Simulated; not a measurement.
## The substitutional impurity S_F in NaAsF6 (R-3) at charge 0

How does the lattice of NaAsF6 (R-3) respond to S_F at charge 0, and which states lie at the filling edge? The model is a cell of 64 host atoms with 1 F taken out and 1 S put in.

Calculated with an electronic-structure code; plane-wave PAW DFT, PBEsol; relaxation and single points of a defect supercell.

## 1. Set-up

The cell holds 64 atoms: 8 Na, 8 As, 47 F and 1 S. Its edges and angles: a = 11.316 Å, b = 11.316 Å, c = 11.316 Å, α = 56.8°, β = 56.8°, γ = 56.8°. It derives from NaAsF6 (space group R-3). Nearest the centre at fractional (0.448, 0.341, 0.605): S12 at 0.00 Å, As58 at 1.75 Å, Na9 at 2.32 Å, F21 at 2.47 Å, F35 at 2.47 Å, F30 at 2.48 Å, F48 at 2.48 Å, F47 at 3.26 Å.

Structure file:

```xyz
64
Lattice="5.3804 3.1064 9.4577 -5.3804 3.1064 9.4577 0.0000 -6.2128 9.4577" Properties=species:S:1:pos:R:3 pbc="T T T"
Na    0.0000    0.0000    7.0933
As    0.0000    0.0000    0.0000
F    -1.8469   -0.3999    8.4471
F     0.5771    1.7994    8.4471
F     1.2698   -1.3995    8.4471
F     1.8469    0.3999    5.7396
F    -0.5771   -1.7994    5.7396
F    -1.2698    1.3995    5.7396
Na    0.0000   -3.1064   11.8222
As    0.0000   -3.1064    4.7289
F    -1.8469   -3.5063   13.1759
S     0.5771   -1.3070   13.1759
F     1.2698   -4.5059   13.1759
F     1.8469   -2.7065   10.4684
F    -0.5771   -4.9058   10.4684
F    -1.2698   -1.7069   10.4684
Na   -2.6902    1.5532   11.8222
As   -2.6902    1.5532    4.7289
F    -4.5371    1.1533   13.1759
F    -2.1131    3.3526   13.1759
F    -1.4205    0.1537   13.1759
F    -0.8433    1.9531   10.4684
F    -3.2674   -0.2462   10.4684
F    -3.9600    2.9527   10.4684
Na   -2.6902   -1.5532   16.5510
As   -2.6902   -1.5532    9.4577
F    -4.5371   -1.9531   17.9048
F    -2.1131    0.2462   17.9048
F    -1.4205   -2.9527   17.9048
F    -0.8433   -1.1533   15.1973
F    -3.2674   -3.3526   15.1973
F    -3.9600   -0.1537   15.1973
Na    2.6902    1.5532   11.8222
As    2.6902    1.5532    4.7289
F     0.8433    1.1533   13.1759
F     3.2674    3.3526   13.1759
F     3.9600    0.1537   13.1759
F     4.5371    1.9531   10.4684
F     2.1131   -0.2462   10.4684
F     1.4205    2.9527   10.4684
Na    2.6902   -1.5532   16.5510
As    2.6902   -1.5532    9.4577
F     0.8433   -1.9531   17.9048
F     3.2674    0.2462   17.9048
F     3.9600   -2.9527   17.9048
F     4.5371   -1.1533   15.1973
F     2.1131   -3.3526   15.1973
F     1.4205   -0.1537   15.1973
Na    0.0000    3.1064   16.5510
As    0.0000    3.1064    9.4577
F    -1.8469    2.7065   17.9048
F     0.5771    4.9058   17.9048
F     1.2698    1.7069   17.9048
F     1.8469    3.5063   15.1973
F    -0.5771    1.3070   15.1973
F    -1.2698    4.5059   15.1973
Na    0.0000    0.0000   21.2799
As    0.0000    0.0000   14.1866
F    -1.8469   -0.3999   22.6337
F     0.5771    1.7994   22.6337
F     1.2698   -1.3995   22.6337
F     1.8469    0.3999   19.9262
F    -0.5771   -1.7994   19.9262
F    -1.2698    1.3995   19.9262
```

Known beforehand: the electronic dielectric constant, 1.84, and the static one, (3.75, 3.75, 3.97), from a response run on this crystal (DFPT, PBEsol) at that run's own cell.

The cell's shortest repeat is 10.8 Å.

The run is spin-polarised, with the moment locked to 1 μB.

## 2. Relaxing the atoms, PBEsol

Each atom starts 0.05 Å or so off its site in a random direction. Forces are taken at one point at (¼, ¼, ¼). The electron count is odd, so at least one spin is unpaired; this run locks the moment at 1 μB.

File q0_M1.relax/input.yaml:

```yaml
crystal:
  lattice:
    - [2.69022028, 1.5531994, 4.72887129]
    - [-2.69022028, 1.5531994, 4.72887129]
    - [0.0, -3.10639881, 4.72887129]
  atoms:
    - { symbol: Na, position: [0.5, 0.5, 0.5] }
    - { symbol: As, position: [0.0, 0.0, 0.0] }
    - { symbol: F, position: [0.20925156, 0.895778, 0.68124526] }
    - { symbol: F, position: [0.895778, 0.68124526, 0.20925156] }
    - { symbol: F, position: [0.68124526, 0.20925156, 0.895778] }
    - { symbol: F, position: [0.79074844, 0.104222, 0.31875474] }
    - { symbol: F, position: [0.104222, 0.31875474, 0.79074844] }
    - { symbol: F, position: [0.31875474, 0.79074844, 0.104222] }
  supercell: [2, 2, 2]
  defects: [{ substitution: { at: 11, symbol: S } }]
basis:
  ecutwfc: 420
  xc_grid: 2
hamiltonian:
  xc: pbesol
kpoints:
  mp_grid: { grid: [1, 1, 1], shift: [0.25, 0.25, 0.25] }
magnetization:
  spin_polarized: true
  initial_magnetization: 1
  spin_locking: { lock_magnetization: hard }
scf:
  occupations: { method: fixed }
  max_iter: 100
output:
  forces: true
  charged_corrections: { epsilon: 1.84, static_epsilon: [3.75, 3.75, 3.97] }
relax:
  f_tol: 0.02
  max_steps: 80
  random_displacement: { amplitude: 0.05, seed: 3910 }
checkpoint:
  write: "../q0_M1.relax.run"
  compress: false
  write_wavefunctions: true
  write_every: 100000
```

Run with:

```sh
$ dft run input.yaml --threads 4 --pin off --max-ram 7536MiB --backend cpu --events-out ev --progress --plain --runs-dir out
```

Numbers of over 12 decimals in the logs are rounded to 6 here.

Log:

```text
[... repeated set-up lines and file paths are left out, and long positions are rounded to six places ...]
Engine: dft, aarch64-unknown-linux-gnu
Pseudopotentials: kind: paw
Pseudopotential: Na, paw, valence charge 9, recommended cutoff 420 eV (normal), Na.paw
Pseudopotential: As, paw, valence charge 15, recommended cutoff 420 eV (normal), As.paw
Pseudopotential: F, paw, valence charge 7, recommended cutoff 420 eV (normal), F.paw
Pseudopotential: S, paw, valence charge 6, recommended cutoff 420 eV (normal), S.paw
Functional definition: PBEsol
  exchange = pbesol_x
  correlation = pbesol_c
Crystal: 64 atoms, lattice volume = 948.449 Å³
Basis set: ecut = 420 eV, 18487 PW (Γ), exchange–correlation on 160×160×160 points (8 copies of the dense FFT grid, shifted against one another)
Bands: 328, of which v1, the nominal top of the filled ones, is band 264 counted from 1 (263 counted from 0)
Symmetry: 1 space group operations
k-points: 1
Non-local potential: Na, projectors of the file, l = 0: 3, l = 1: 2, l = 2: 1
Non-local potential: As, projectors of the file, l = 0: 2, l = 1: 2, l = 2: 3, l = 3: 1
Non-local potential: F, projectors of the file, l = 0: 2, l = 1: 2, l = 2: 1
Non-local potential: S, projectors of the file, l = 0: 2, l = 1: 2, l = 2: 2
PAW form: soft (Blöchl's): semilocal exchange-correlation on the pseudo side does not see the compensation charge
PAW frozen core: Na, regenerated for the run's functional, and the local potential with it (the file was generated under x = pbe(κ = 0.804, μ = 0.219515), c = pbe(β = 0.066725))
PAW frozen core: As, regenerated for the run's functional, and the local potential with it (the file was generated under x = pbe(κ = 0.804, μ = 0.219515), c = pbe(β = 0.066725))
PAW frozen core: F, regenerated for the run's functional, and the local potential with it (the file was generated under x = pbe(κ = 0.804, μ = 0.219515), c = pbe(β = 0.066725))
PAW frozen core: S, regenerated for the run's functional, and the local potential with it (the file was generated under x = pbe(κ = 0.804, μ = 0.219515), c = pbe(β = 0.066725))
PAW one-centre angular grid: Na, 110 points (default); XC on 64 Gauss nodes
PAW one-centre angular grid: As, 590 points (default); XC on 64 Gauss nodes
PAW one-centre angular grid: F, 110 points (default); XC on 64 Gauss nodes
PAW one-centre angular grid: S, 110 points (default); XC on 64 Gauss nodes
Initial density: superposition of atomic densities (chi_scale 0.1, normalization cell, long waves kept (reshape's long-wave potential 0.49 eV rms))
Starting moments: Σ|m| = 1 μB on 64 of 64 sites
Initial wavefunctions: pseudopotential atomic-orbital guess
Functional: x = pbesol(κ = 0.804, μ = 0.123457), c = pbesol(β = 0.046)
SCF iter   1: F=—  HF=-88864.890775 eV  |F-HF|=—  |Δ(HF+E_count)|=         —  Δρ=5.23e-2 (↑4.98e-2 ↓5.23e-2)  dr2=7.90e1  dr2_m=3.24e-1  M=1.000 μB ∫|m|=1.077 μB  β_m=0.30  ethr=3.10e-3  ⟨swp⟩=5.0  Hψ=1986  notcnv=0  defer=124
preconditioner: auto → Resta (q_TF=auto, 2.474 Å⁻¹)  ε∞=2.9  [insulator: Δε(μ)=0.016 eV  Ē_g=17.142 eV  n_scr=258 (ndim 8)  ℏωp=23.6 eV  f_vac=0.232  ε∞_Penn≈2.9]
spin=Collinear: Resta preconditioning applied to the charge; magnetization (m = ρ↑ − ρ↓) channel mixes plain (no charge-response kernel on spin).
SCF iter   2: F=—  HF=-88844.070983 eV  |F-HF|=—  |Δ(HF+E_count)|=    2.08e1  Δρ=3.19e-2 (↑3.07e-2 ↓3.19e-2)  dr2=2.67e1  dr2_m=2.40e-1  M=1.000 μB ∫|m|=1.104 μB  β_m=0.46  ethr=3.10e-3  ⟨swp⟩=3.0  Hψ=1254  notcnv=0  defer=115
SCF iter   3: F=—  HF=-88833.182442 eV  |F-HF|=—  |Δ(HF+E_count)|=    1.09e1  Δρ=1.34e-2 (↑1.27e-2 ↓1.34e-2)  dr2=5.66e0  dr2_m=4.35e-2  M=1.000 μB ∫|m|=1.082 μB  β_m=0.52  ethr=3.10e-3  ⟨swp⟩=2.5  Hψ=1249  notcnv=0  defer=118
SCF iter   4: F=—  HF=-88830.828596 eV  |F-HF|=—  |Δ(HF+E_count)|=    2.35e0  Δρ=4.49e-3 (↑4.49e-3 ↓4.35e-3)  dr2=8.93e-1  dr2_m=1.15e-2  M=1.000 μB ∫|m|=1.104 μB  β_m=0.57  ethr=1.07e-3  ⟨swp⟩=2.0  Hψ=1056  notcnv=0  defer=120
SCF iter   5: F=—  HF=-88830.498330 eV  |F-HF|=—  |Δ(HF+E_count)|=   3.30e-1  Δρ=2.24e-3 (↑1.66e-3 ↓2.24e-3)  dr2=1.70e-1  dr2_m=5.40e-3  M=1.000 μB ∫|m|=1.101 μB  β_m=0.67  ethr=1.70e-4  ⟨swp⟩=2.5  Hψ=867  notcnv=0  defer=125
SCF iter   6: F=—  HF=-88830.477420 eV  |F-HF|=—  |Δ(HF+E_count)|=   2.09e-2  Δρ=1.02e-3 (↑8.23e-4 ↓1.02e-3)  dr2=2.92e-2  dr2_m=9.24e-4  M=1.000 μB ∫|m|=1.088 μB  β_m=0.72  ethr=3.23e-5  ⟨swp⟩=2.0  Hψ=953  notcnv=0  defer=125
SCF iter   7: F=—  HF=-88830.479558 eV  |F-HF|=—  |Δ(HF+E_count)|=   2.14e-3  Δρ=5.22e-4 (↑4.32e-4 ↓5.22e-4)  dr2=7.48e-3  dr2_m=1.38e-4  M=1.000 μB ∫|m|=1.082 μB  β_m=0.67  ethr=5.55e-6  ⟨swp⟩=2.0  Hψ=1129  notcnv=0  defer=125
SCF iter   8: F=—  HF=-88830.479599 eV  |F-HF|=—  |Δ(HF+E_count)|=   4.12e-5  Δρ=2.60e-4 (↑1.35e-4 ↓2.60e-4)  dr2=1.53e-3  dr2_m=9.21e-5  M=1.000 μB ∫|m|=1.079 μB  β_m=0.70  ethr=1.42e-6  ⟨swp⟩=2.0  Hψ=967  notcnv=0  defer=123
SCF iter   9: F=—  HF=-88830.479799 eV  |F-HF|=—  |Δ(HF+E_count)|=   2.00e-4  Δρ=9.89e-5 (↑8.55e-5 ↓9.89e-5)  dr2=3.50e-4  dr2_m=3.86e-6  M=1.000 μB ∫|m|=1.078 μB  β_m=0.72  ethr=2.91e-7  ⟨swp⟩=2.0  Hψ=947  notcnv=0  defer=125
SCF iter  10: F=—  HF=-88830.479833 eV  |F-HF|=—  |Δ(HF+E_count)|=   3.41e-5  Δρ=6.21e-5 (↑3.62e-5 ↓6.21e-5)  dr2=7.37e-5  dr2_m=4.88e-6  M=1.000 μB ∫|m|=1.078 μB  β_m=0.71  ethr=6.63e-8  ⟨swp⟩=2.0  Hψ=963  notcnv=0  defer=125
SCF iter  11: F=—  HF=-88830.479827 eV  |F-HF|=—  |Δ(HF+E_count)|=   6.38e-6  Δρ=1.90e-5 (↑1.65e-5 ↓1.90e-5)  dr2=9.44e-6  dr2_m=3.23e-7  M=1.000 μB ∫|m|=1.078 μB  β_m=0.75  ethr=1.90e-9  ⟨swp⟩=2.0  Hψ=2218  notcnv=0
SCF iter  12: F=—  HF=-88830.479829 eV  |F-HF|=—  |Δ(HF+E_count)|=   2.32e-6  Δρ=1.18e-5 (↑8.77e-6 ↓1.18e-5)  dr2=3.01e-6  dr2_m=1.37e-7  M=1.000 μB ∫|m|=1.078 μB  β_m=0.73  ethr=1.79e-9  ⟨swp⟩=3.5  Hψ=1704  notcnv=0
SCF iter  13: F=-88830.479829 eV  HF=-88830.479829 eV  |F-HF|=7.97e-8  |Δ(HF+E_count)|=   2.70e-7  Δρ=5.15e-6 (↑3.95e-6 ↓5.15e-6)  dr2=5.60e-7  dr2_m=2.47e-8  M=1.000 μB ∫|m|=1.078 μB  ethr=5.70e-10  ⟨swp⟩=3.0  Hψ=1690  notcnv=0
SCF 1 converged in 13 iterations: F = -88830.479829 eV  dr2 = 5.60e-7
  greatest PAW one-centre occupation: 1.000 electrons in one spin orbital (limit 2), on the As atom at site 33 (counted from 0), in its partial waves of l = 2
relax step   1: F+E_penalty+E_count = -88830.47982923 eV  Δ(F+E_penalty+E_count) = +0.000e0 eV  max|allowed force component| = 8.969e0 eV/Å  Δτ_max = 0.0000 Å  (13 SCF iters, dr2 threshold 1.00e-5 eV, accepted)
[... the SCF cycles and remarks between the steps are left out from here to the last step ...]
relax step   2: F+E_penalty+E_count = -88833.21125368 eV  Δ(F+E_penalty+E_count) = -2.731e0 eV  max|allowed force component| = 2.523e0 eV/Å  Δτ_max = 0.1978 Å  (8 SCF iters, dr2 threshold 1.00e-4 eV, accepted)
relax step   3: F+E_penalty+E_count = -88834.28321798 eV  Δ(F+E_penalty+E_count) = -1.072e0 eV  max|allowed force component| = 6.693e-1 eV/Å  Δτ_max = 0.1948 Å  (8 SCF iters, dr2 threshold 1.00e-4 eV, accepted)
relax step   4: F+E_penalty+E_count = -88834.46535489 eV  Δ(F+E_penalty+E_count) = -1.821e-1 eV  max|allowed force component| = 2.863e-1 eV/Å  Δτ_max = 0.2000 Å  (8 SCF iters, dr2 threshold 3.15e-5 eV, accepted)
relax step   5: F+E_penalty+E_count = -88834.53928941 eV  Δ(F+E_penalty+E_count) = -7.393e-2 eV  max|allowed force component| = 9.111e-2 eV/Å  Δτ_max = 0.1373 Å  (9 SCF iters, dr2 threshold 5.77e-6 eV, accepted)
relax step   6: F+E_penalty+E_count = -88834.53630818 eV  Δ(F+E_penalty+E_count) = +2.981e-3 eV  max|allowed force component| = 1.989e-1 eV/Å  Δτ_max = 0.0573 Å  (9 SCF iters, dr2 threshold 8.41e-7 eV, rejected (line search))
relax step   7: F+E_penalty+E_count = -88834.54893368 eV  Δ(F+E_penalty+E_count) = -9.644e-3 eV  max|allowed force component| = 1.251e-2 eV/Å  Δτ_max = 0.0278 Å  (9 SCF iters, accepted)
SCF iter   1: F=—  HF=-88834.554766 eV  |F-HF|=—  |Δ(HF+E_count)|=         —  Δρ=1.66e-3 (↑1.66e-3 ↓1.66e-3)  dr2=2.19e-2  dr2_m=1.09e-4  M=1.000 μB ∫|m|=1.080 μB  β_m=0.30  ethr=5.63e-5  ⟨swp⟩=5.0  Hψ=1334  notcnv=0  defer=125
SCF iter   2: F=—  HF=-88834.551960 eV  |F-HF|=—  |Δ(HF+E_count)|=   2.81e-3  Δρ=1.14e-3 (↑1.14e-3 ↓1.14e-3)  dr2=1.01e-2  dr2_m=5.64e-5  M=1.000 μB ∫|m|=1.080 μB  β_m=0.60  ethr=4.16e-6  ⟨swp⟩=1.5  Hψ=705  notcnv=0  defer=125
SCF iter   3: F=—  HF=-88834.550389 eV  |F-HF|=—  |Δ(HF+E_count)|=   1.57e-3  Δρ=1.23e-4 (↑1.22e-4 ↓1.23e-4)  dr2=2.55e-4  dr2_m=1.51e-6  M=1.000 μB ∫|m|=1.080 μB  β_m=0.60  ethr=1.91e-6  ⟨swp⟩=2.0  Hψ=1055  notcnv=0  defer=125
SCF iter   4: F=—  HF=-88834.550381 eV  |F-HF|=—  |Δ(HF+E_count)|=   8.01e-6  Δρ=4.05e-5 (↑3.94e-5 ↓4.05e-5)  dr2=3.74e-5  dr2_m=4.20e-7  M=1.000 μB ∫|m|=1.079 μB  β_m=0.69  ethr=4.84e-8  ⟨swp⟩=2.0  Hψ=965  notcnv=0  defer=112
SCF iter   5: F=—  HF=-88834.550544 eV  |F-HF|=—  |Δ(HF+E_count)|=   1.63e-4  Δρ=1.25e-5 (↑1.09e-5 ↓1.25e-5)  dr2=4.08e-6  dr2_m=1.14e-7  M=1.000 μB ∫|m|=1.079 μB  β_m=0.75  ethr=7.09e-9  ⟨swp⟩=2.5  Hψ=968  notcnv=0  defer=112
SCF iter   6: F=—  HF=-88834.550545 eV  |F-HF|=—  |Δ(HF+E_count)|=   6.37e-7  Δρ=7.13e-6 (↑6.59e-6 ↓7.13e-6)  dr2=1.16e-6  dr2_m=2.69e-8  M=1.000 μB ∫|m|=1.079 μB  β_m=0.67  ethr=7.74e-10  ⟨swp⟩=2.0  Hψ=973  notcnv=0  defer=112
iter 7 did not close the SCF: its close was put off for a magnetic moment that had not settled (scf_convergence_deferred on its scf_iter line)
SCF iter   7: F=-88834.550545 eV  HF=-88834.550545 eV  |F-HF|=3.62e-8  |Δ(HF+E_count)|=   1.01e-7  Δρ=2.47e-6 (↑1.32e-6 ↓2.47e-6)  dr2=9.50e-8  dr2_m=1.37e-8  M=1.000 μB ∫|m|=1.079 μB  β_m=0.83  ethr=1.90e-11  ⟨swp⟩=2.0  Hψ=2152  notcnv=0
iter 8 did not close the SCF: its close was put off for a magnetic moment that had not settled (scf_convergence_deferred on its scf_iter line)
SCF iter   8: F=-88834.550545 eV  HF=-88834.550545 eV  |F-HF|=3.80e-9  |Δ(HF+E_count)|=   6.47e-8  Δρ=9.98e-7 (↑6.66e-7 ↓9.98e-7)  dr2=1.52e-8  dr2_m=1.98e-9  M=1.000 μB ∫|m|=1.079 μB  β_m=0.86  ethr=1.80e-11  ⟨swp⟩=2.0  Hψ=1782  notcnv=0
SCF iter   9: F=-88834.550545 eV  HF=-88834.550545 eV  |F-HF|=6.23e-9  |Δ(HF+E_count)|=   5.05e-9  Δρ=7.29e-7 (↑5.56e-7 ↓7.29e-7)  dr2=9.29e-9  dr2_m=5.53e-10  M=1.000 μB ∫|m|=1.079 μB  ethr=2.89e-12  ⟨swp⟩=1.0  Hψ=1709  notcnv=0
SCF 8 converged in 9 iterations: F = -88834.550545 eV  dr2 = 9.29e-9
relax step   8: F+E_penalty+E_count = -88834.55054475 eV  Δ(F+E_penalty+E_count) = -1.611e-3 eV  max|allowed force component| = 1.522e-2 eV/Å  Δτ_max = 0.0233 Å  (9 SCF iters, accepted)
NSCF: frozen V_eff on 1 k-points
the band table was solved once a step of the walk had ended and its energy, with any forces and stress, was formed, with the checks that follow a solve (2676 applications of the Hamiltonian). They found nothing against the state; [...]
SCF converged after 9 iterations
Stability checked in part: among states of this total moment the steps that led to this state did not find it unstable. No probe was made; neither looks for a lower state of another moment (fixed_total_moment; see scf.lower_state_search)
Magnetization: 1.0000 μB (264.0000 up, 263.0000 down)
Absolute magnetization: 1.0786 μB (∫|ρ↑−ρ↓|, with the PAW one-centre terms)
Spin contamination: 0.0037 ħ² per cell (⟨S²⟩ above its minimum at these occupations)
Per-site moments (μB) at R_I (Å): [(9.626643056389639e-7, 0.952741), (1.133369530287434e-6, 0.720099), (1.2564078203939652e-5, 0.721843), [... 61 left out ...]
Free energy (F): -88834.550545 eV
Harris-Foulkes:  -88834.550545 eV  (|F-HF|=6.23e-9)
Internal energy: -88834.550545 eV  (E = F + TS)
E sigma→0 (E₀):  -88834.550545 eV
Fermi energy:    1.747419 (↑ 1.415700, ↓ 1.747419) eV
--- Per-component energies (eV) ---
  E_band       = -7417.929828
  E_kinetic    = 11584.768364
  E_local      = -67088.935086  (includes V_loc(G=0)·N_el)
  E_nonlocal   = -851.295279
  E_hartree    = 28237.228160
  E_xc         = -4695.304188
  E_vxc        = -5844.739132  (∫ρ·V_xc dr)
  E_paw        = -26138.172713  (= ΣΔE_a)
  E_vpaw       = -1692.280742  (= ΣTr[D̂ρ^β])
  E_aug_tail   = 0.095638  (compensation charges beyond the density's cutoff)
  E_ewald      = -29893.161173
  E_core_change = 10.225733  (= ΣΔE_core)
  E_smearing   = -0.000000  (= −TS)
  E_closure    = -0.000000  (closes the sum)
  Σ components = -88834.550545   (vs F -88834.550545, Δ=0.00e0)
--- Forces (eV/Å), atoms counted from 1 ---
  atom   1  Na     0.00134060    -0.00108183     0.00086580
  atom   2  As     0.00700515    -0.00078654    -0.00067049
  [... 6 atoms left out ...]
  atom   9  Na     0.00050521    -0.00001966     0.00071602
  [... 1 atom left out ...]
  atom  11  F     -0.00048964    -0.00060701     0.00359664
  atom  12  S     -0.00400571     0.00390181     0.01075013
  atom  13  F     -0.00552604     0.00285520    -0.00123567
  [... 7 atoms left out ...]
  atom  21  F      0.00194824    -0.00341826     0.00116725
  [... 8 atoms left out ...]
  atom  30  F      0.00181753     0.00074650    -0.00709294
  [... 4 atoms left out ...]
  atom  35  F      0.00239211    -0.00351497    -0.00574237
  [... 11 atoms left out ...]
  atom  47  F      0.00030051     0.00222979    -0.00101645
  atom  48  F     -0.00215779    -0.00493470    -0.00502586
  [... 9 atoms left out ...]
  atom  58  As     0.00417429     0.01028626     0.00987399
  [... 6 atoms left out ...]
  max |Σ_I F_I| component: 2.44e-5 eV/Å
--- Band table (eV) ---
  k-point 0 ↑: bands = ["-47.4026", "-47.3917", "-47.3890", "-47.3839", [... 320 left out ...] "13.5771", "13.7143", "13.7474", "13.8189"]
  k-point 0 ↓: bands = ["-47.4026", "-47.3916", "-47.3890", "-47.3844", [... 320 left out ...] "13.6438", "13.7318", "13.7817", "13.8403"]
--- Relaxed structure (8 steps of the walk, 7 accepted, 0 SCFs on fresh bases) ---
  F+E_penalty+E_count = -88834.55054475 eV   max|allowed force component| = 1.522e-2 eV/Å
  atoms:
    - { symbol: Na, position: [0.249112, 0.255282, 0.247664] }
    - { symbol: As, position: [-0.013378, -0.005025, 0.009750] }
    [... 6 atoms left out ...]
    - { symbol: Na, position: [0.216118, 0.248088, 0.770956] }
    [... 1 atom left out ...]
    - { symbol: F, position: [0.102810, 0.454742, 0.837567] }
    - { symbol: S, position: [0.501034, 0.273977, 0.611171] }
    - { symbol: F, position: [0.337491, 0.101441, 0.952257] }
    [... 7 atoms left out ...]
    - { symbol: F, position: [0.347638, 0.591672, 0.447178] }
    [... 8 atoms left out ...]
    - { symbol: F, position: [0.400458, 0.549152, 0.659483] }
    [... 4 atoms left out ...]
    - { symbol: F, position: [0.623666, 0.467654, 0.319058] }
    [... 11 atoms left out ...]
    - { symbol: F, position: [0.549248, 0.160622, 0.893015] }
    - { symbol: F, position: [0.677909, 0.433163, 0.529829] }
    [... 9 atoms left out ...]
    - { symbol: As, position: [0.511970, 0.503909, 0.492198] }
    [... 6 atoms left out ...]
```

The job ended after 5.1 min (4 threads of Arm Neoverse V1, shared host; peak memory 3.5 GiB; 20 min of CPU time).

Step by step:

| step | energy less that of the first step (eV) | largest force component (eV/Å) |
| --- | --- | --- |
| 1 | 0.0000 | 8.9689 |
| 2 | -2.7314 | 2.5232 |
| 3 | -3.8034 | 0.6693 |
| 4 | -3.9855 | 0.2863 |
| 5 | -4.0595 | 0.0911 |
| 6 | -4.0565 | 0.1989 |
| 7 | -4.0691 | 0.0125 |
| 8 | -4.0707 | 0.0152 |

Relaxation step 6 was tried and not accepted.

The atoms that moved most (Å, from the sites as typed, ahead of the random displacement, the mean shift of all atoms taken out):

| atom | dx | dy | dz | length |
| --- | --- | --- | --- | --- |
| S12 | 0.647 | -0.081 | -0.071 | 0.655 |
| F48 | -0.102 | 0.315 | 0.317 | 0.458 |
| Na9 | -0.170 | -0.240 | -0.145 | 0.328 |
| F35 | -0.002 | 0.256 | 0.158 | 0.301 |
| F15 | -0.141 | -0.131 | -0.120 | 0.226 |
| F55 | -0.216 | 0.025 | -0.011 | 0.218 |
| F45 | 0.023 | -0.116 | -0.172 | 0.209 |
| F38 | -0.090 | -0.123 | -0.139 | 0.206 |

The largest force component ends at 0.0152 eV/Å, within the tolerance of 0.02 eV/Å. The energy fell by 4.07 eV, counted from the randomly displaced start.

Neighbours of S12 at the end:

| atom | distance (Å) |
| --- | --- |
| As58 | 2.220 |
| Na9 | 2.796 |
| F35 | 2.833 |
| F48 | 2.866 |
| F30 | 2.931 |
| F21 | 2.960 |
| F47 | 2.962 |
| F39 | 2.984 |

[end of part 1 of 2]

[Logs are printed without paths, hosts, clocks, repeated set-up lines and the standing remarks that a program may print on its own settings, such as how far it seeks lower states.]

[Hosts, paths, dates, database ids (printed as entryN), source tags and the programs' standing remarks are cut or masked in the printed files.]

[A defect's name tells the site on which it was built; relaxed atoms can leave that site.]

[For some hosts the program warned that the k-mesh of the response run may be too coarse for force constants and the static dielectric constant; such warnings are not shown here.]
